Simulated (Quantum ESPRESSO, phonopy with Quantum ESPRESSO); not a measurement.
# Local vibrational mode of S on an Se site in zinc-blende CdSe: a mass-only estimate

A sulphur atom replacing selenium in CdSe is less than half as heavy as the atom it replaces. It may then vibrate above every phonon of the host, in a mode that stays near the impurity and shows up as a separate line in infrared or Raman spectra. To read such a line as a sign of altered bonding, one must first know where the mass change alone would put it. Here all force constants remain those of zinc-blende CdSe.

## The condition for a local mode

Let the mass on one site change from $M$ to $m=(1-\epsilon)M$. The harmonic equations of motion change only in the three displacements of that site. The site is cubic, so the three directions decouple and give the same condition:

$$1=\epsilon\,\omega^2\int\frac{g(\omega')\,d\omega'}{\omega^2-\omega'^2}.$$

Here $g$ is the host's partial density of states for the Se site, normalised to one. Within the harmonic, mass-only model this is exact. Above the band the integrand can be expanded:

$$\frac1\epsilon=1+\frac{\langle\omega^2\rangle}{\omega^2}+\frac{\langle\omega^4\rangle}{\omega^4}+\dots$$

All terms are positive, so cutting the series short always gives too low a frequency.

The second moment also has a direct meaning: $M\langle\omega^2\rangle=\Phi$, the force constant felt by the atom when all others are held still. A rigid cage therefore gives $\omega^2=\Phi/m=\langle\omega^2\rangle M/m$. This too is a lower bound, because $1/(\omega^2-\omega'^2)$ is convex in $\omega'^2$ and its average is at least its value at the average $\omega'^2$.

## The host

| quantity | symbol | value | unit | origin |
| --- | --- | --- | --- | --- |
| mass of Se | $M$ | 78.97 | u | tabulated atomic mass |
| mass of S | $m$ | 32.06 | u | tabulated atomic mass |
| upper edge of the host's (broadened) phonon density of states | $\tilde\nu_{\max}$ | 205 | cm⁻¹ | computed [1] |

[1] Computed: Quantum ESPRESSO runs, post-processed by phonopy 4.10.0, DFT LDA, scalar-relativistic, plane waves, GBRV ultrasoft pseudopotentials.

Constants: $e$ = 1.6022×10⁻¹⁹ C; $u$ = 1.6605×10⁻²⁷ kg; $c$ = 2.9979×10⁸ m/s.

Partial phonon density of states of Se, normalised, in eight equal bins (computed: Quantum ESPRESSO runs, post-processed by phonopy 4.10.0, DFT LDA, scalar-relativistic, plane waves, GBRV ultrasoft pseudopotentials):

| centre (cm⁻¹) | weight |
| --- | --- |
| 12.8 | 0.0173 |
| 38.4 | 0.145 |
| 64.0 | 0.0652 |
| 89.6 | 0.0136 |
| 115 | 0.0341 |
| 141 | 0.00304 |
| 166 | 0.220 |
| 192 | 0.502 |

Wavenumbers $\tilde\nu=\omega/2\pi c$ replace $\omega$ from here on. Trapezoidal integration of $\tilde\nu^2g$ and $\tilde\nu^4g$ over the full computed curve, not over the eight bins, gives

$$\tilde\nu_2=\langle\tilde\nu^2\rangle^{1/2}=161.1\ \text{cm}^{-1},\qquad \tilde\nu_4=\langle\tilde\nu^4\rangle^{1/4}=171.8\ \text{cm}^{-1}.$$

The force constant, with $100\,\tilde\nu_2$ in m⁻¹ and the last factor converting N/m to eV/Å², is

$$\Phi=78.97\,(1.6605\times10^{-27})\,(2\pi\times2.9979\times10^{8}\times100\times161.1)^2\,\frac{10^{-20}}{1.6022\times10^{-19}}=7.54\ \text{eV/Å}^2.$$

## Three estimates from the moments

The mass defect is

$$\epsilon=1-\frac{32.06}{78.97}=0.5940.$$

**Rigid cage.**

$$\tilde\nu^{(0)}=\tilde\nu_2\sqrt{\frac Mm}=161.1\sqrt{\frac{78.97}{32.06}}=252.8\ \text{cm}^{-1}.$$

This is $252.8/205=1.23$ times the top of the band. Since it is a lower bound, a local mode must exist in this model.

**First term of the expansion.**

$$\tilde\nu^{(1)}=\tilde\nu_2\sqrt{\frac{\epsilon}{1-\epsilon}}=161.1\sqrt{\frac{0.5940}{1-0.5940}}=194.9\ \text{cm}^{-1}.$$

This lies inside the band, where the expansion does not hold, so it cannot stand as a local-mode frequency.

**Two terms.** The condition becomes

$$\left(\frac1\epsilon-1\right)\tilde\nu^4-\langle\tilde\nu^2\rangle\tilde\nu^2-\langle\tilde\nu^4\rangle=0.$$

The square root in its solution is

$$\sqrt{161.1^4+4\left(\frac{1}{0.5940}-1\right)171.8^4}=\sqrt{3.055\times10^{9}}=55270\ \text{cm}^{-2},$$

and so

$$\tilde\nu^{(2)}=\sqrt{\frac{161.1^2+55270}{2\,(1/0.5940-1)}}=243.8\ \text{cm}^{-1}.$$

The series converges slowly because half the Se weight sits in the highest bin, not far below the mode.

## Restoring the missing terms

The neglected terms can be approximated by letting the series continue geometrically, with the ratio set by its first two moments:

$$\frac1\epsilon-1\approx\frac{\langle\tilde\nu^2\rangle}{\tilde\nu^2-\langle\tilde\nu^4\rangle/\langle\tilde\nu^2\rangle}.$$

Solving for $\tilde\nu^2$ and subtracting the rigid-cage value leaves

$$\tilde\nu^2-\left(\tilde\nu^{(0)}\right)^2=\tilde\nu_2^2\left[\left(\frac{\tilde\nu_4}{\tilde\nu_2}\right)^4-1\right]\approx2.6\times10^4\times0.29\approx7.5\times10^3\ \text{cm}^{-2}.$$

Dividing by $2\tilde\nu^{(0)}$ gives a shift of about $+15$ cm⁻¹, which puts the mode at $252.8+15$ cm⁻¹, or roughly 270 cm⁻¹. The shift is the effect of the cage: the neighbours move against the impurity and stiffen its motion.

The binned density of states offers a check on the full condition, written as

$$\frac1\epsilon-1=\sum_i g_i\,\frac{\tilde\nu_i^2}{\tilde\nu^2-\tilde\nu_i^2}.$$

With $\tilde\nu=252.8+15$ cm⁻¹ the highest bin contributes about 0.53, the next about 0.14 and the other six together about 0.02. Together they give about 0.69, where 0.68 is required; before rounding the two differ by less than 0.01.

The slope of this function gives both the sensitivity and the share $p$ of the mode's kinetic energy carried by the impurity. First-order perturbation theory gives $d\ln\omega^2/d\ln m=-p$. Applied to the geometric form, this yields

$$p=\left(\frac{\tilde\nu^{(0)}}{\tilde\nu}\right)^2\approx\left(\frac{252.8}{252.8+15}\right)^2\approx0.89.$$

Differentiating the condition with respect to $m$ then gives the slope of its right-hand side as

$$-\frac{2(1-\epsilon)}{\epsilon^2p\,\tilde\nu}\approx-0.01\ \text{per cm}^{-1}.$$

A mismatch of 0.01 in the check would thus amount to about 1 cm⁻¹.

## Committed value

The rigid cage, the first term and the two-term form all approximate one frequency, so they share one committed value:

**$\tilde\nu=252.8+(15\pm5)$ cm⁻¹ for the mass-only local mode, or roughly 270 cm⁻¹.**

Against it, the rigid cage should prove low by about 15 cm⁻¹, the two-term form by about 24 cm⁻¹ and the first term by about 73 cm⁻¹.

The error bar refers to a full Green's function solution for the same computed host. It allows for the approximated higher moments, the coarse bins of the check and the broadening of the density of states. The geometric form is itself a lower bound, by the same convexity argument with $\tilde\nu'^2g$ as the weight, so a miss upward is the more likely.

A measured line would test more than this. An error in the host's frequencies carries over in proportion, and a few per cent there already exceeds the error bar. Sulphur also changes the forces: it is smaller than selenium, so its bonds to cadmium are probably stretched in this lattice, which would soften them and lower the real mode. That last point is a conjecture.

## The bar held, but it was too wide

| quantity | this estimate | held against | unit | estimate less reference |
| --- | --- | --- | --- | --- |
| rigid cage | 252.8 | 268.7 (a) | cm⁻¹ | −16 (−5.9 %) |
| first term | 194.9 | 268.7 (a) | cm⁻¹ | −73.8 (−27 %) |
| two terms | 243.8 | 268.7 (a) | cm⁻¹ | −25 (−9.3 %) |

(a) Root of the Green's-function equation with the full partial density of states, by bisection.

The reference is the root of the same local-mode condition, found by bisection with the full partial density of states. It lies 16 cm⁻¹ above the rigid cage, where a shift of 15 ± 5 cm⁻¹ was committed, so the prediction is right to about 1 cm⁻¹.

The ±5 cm⁻¹ was poorly judged. It allowed for the broadening of the density of states, but both calculations use the same broadened curve, so broadening can't separate them. The check with the bins had already matched to within 0.01, which corresponds to about 1 cm⁻¹.

The three moment estimates all fall low, as the derivation requires. The rigid cage leaves out the neighbours' motion against the impurity, and the other two leave out positive terms of the series. The first-term value, inside the band, was never a usable estimate.

## What limits the prediction

The agreement tests only how the higher moments were replaced. It doesn't test the host's force constants, which both results share. These come from LDA forces in a 2×2×2 supercell, with a starting structure from the Materials Project. If all of them are scaled together, the mode follows as their square root. LDA phonon frequencies in such semiconductors are commonly wrong by a few per cent, which here means roughly 5 to 10 cm⁻¹. The host calculation also leaves out the long-range electric field that lifts the longitudinal optical branch near the zone centre in a polar crystal: its three optical modes there coincide. Blurring of the band top matters little, because the mode lies about 64 cm⁻¹ above the edge.

For a real sulphur impurity, the limiting input is the force constant $\Phi$ on its own site, which the model takes unchanged from selenium. Even the direction of the change is open. My conjecture of a lower real mode considered only the stretching of the bonds. They replace Cd–Se bonds, however, and a Cd–S bond is the stiffer of the two when each has its natural length. Stretching takes away some of that extra stiffness; whether it takes away all of it or more can't be decided from a host without sulphur. Since the mode is strongly localised, its frequency goes roughly as $\sqrt{\Phi}$: a change of 10 % in $\Phi$ would move it by about 5 %, or some 13 cm⁻¹, in the same direction.

The mass change alone therefore puts the mode at 268.7 cm⁻¹ for this computed host. No measured line is compared with it here. A line within a few cm⁻¹ of this value would not show whether the bonds had changed, because the host's own error is as large. A line some tens of cm⁻¹ lower would point to softened bonds around the sulphur, and one as far above to stiffened bonds.

Wall times in the study that this comes from, which may hold more runs than are used here (Quantum ESPRESSO's pw.x, LDA, CdSe, cutoff 40 Ry), on shared hosts:

| run | atoms | k-mesh | supercell | hardware | runs | wall time |
| --- | --- | --- | --- | --- | --- | --- |
| SCF | 2 | 6×6×6 | – | 8 MPI ranks of Intel Xeon at 2.70GHz | 1 | 3.2 s |
| cell relaxation | 2 | 10×10×10 | – | 8 MPI ranks of Intel Xeon at 2.70GHz | 1 | 32 s |
| SCF | 2 | 10×10×10 | – | 8 MPI ranks of Intel Xeon at 2.70GHz | 6 | 6 to 7.5 s each |
| SCF | 16 in the unit cell | 4×4×4 | 2×2×2 | 4 MPI ranks of Intel Xeon at 2.70GHz | 7 | 6.7 to 7.4 min each |

[This study's Quantum ESPRESSO runs used version 7.5.]
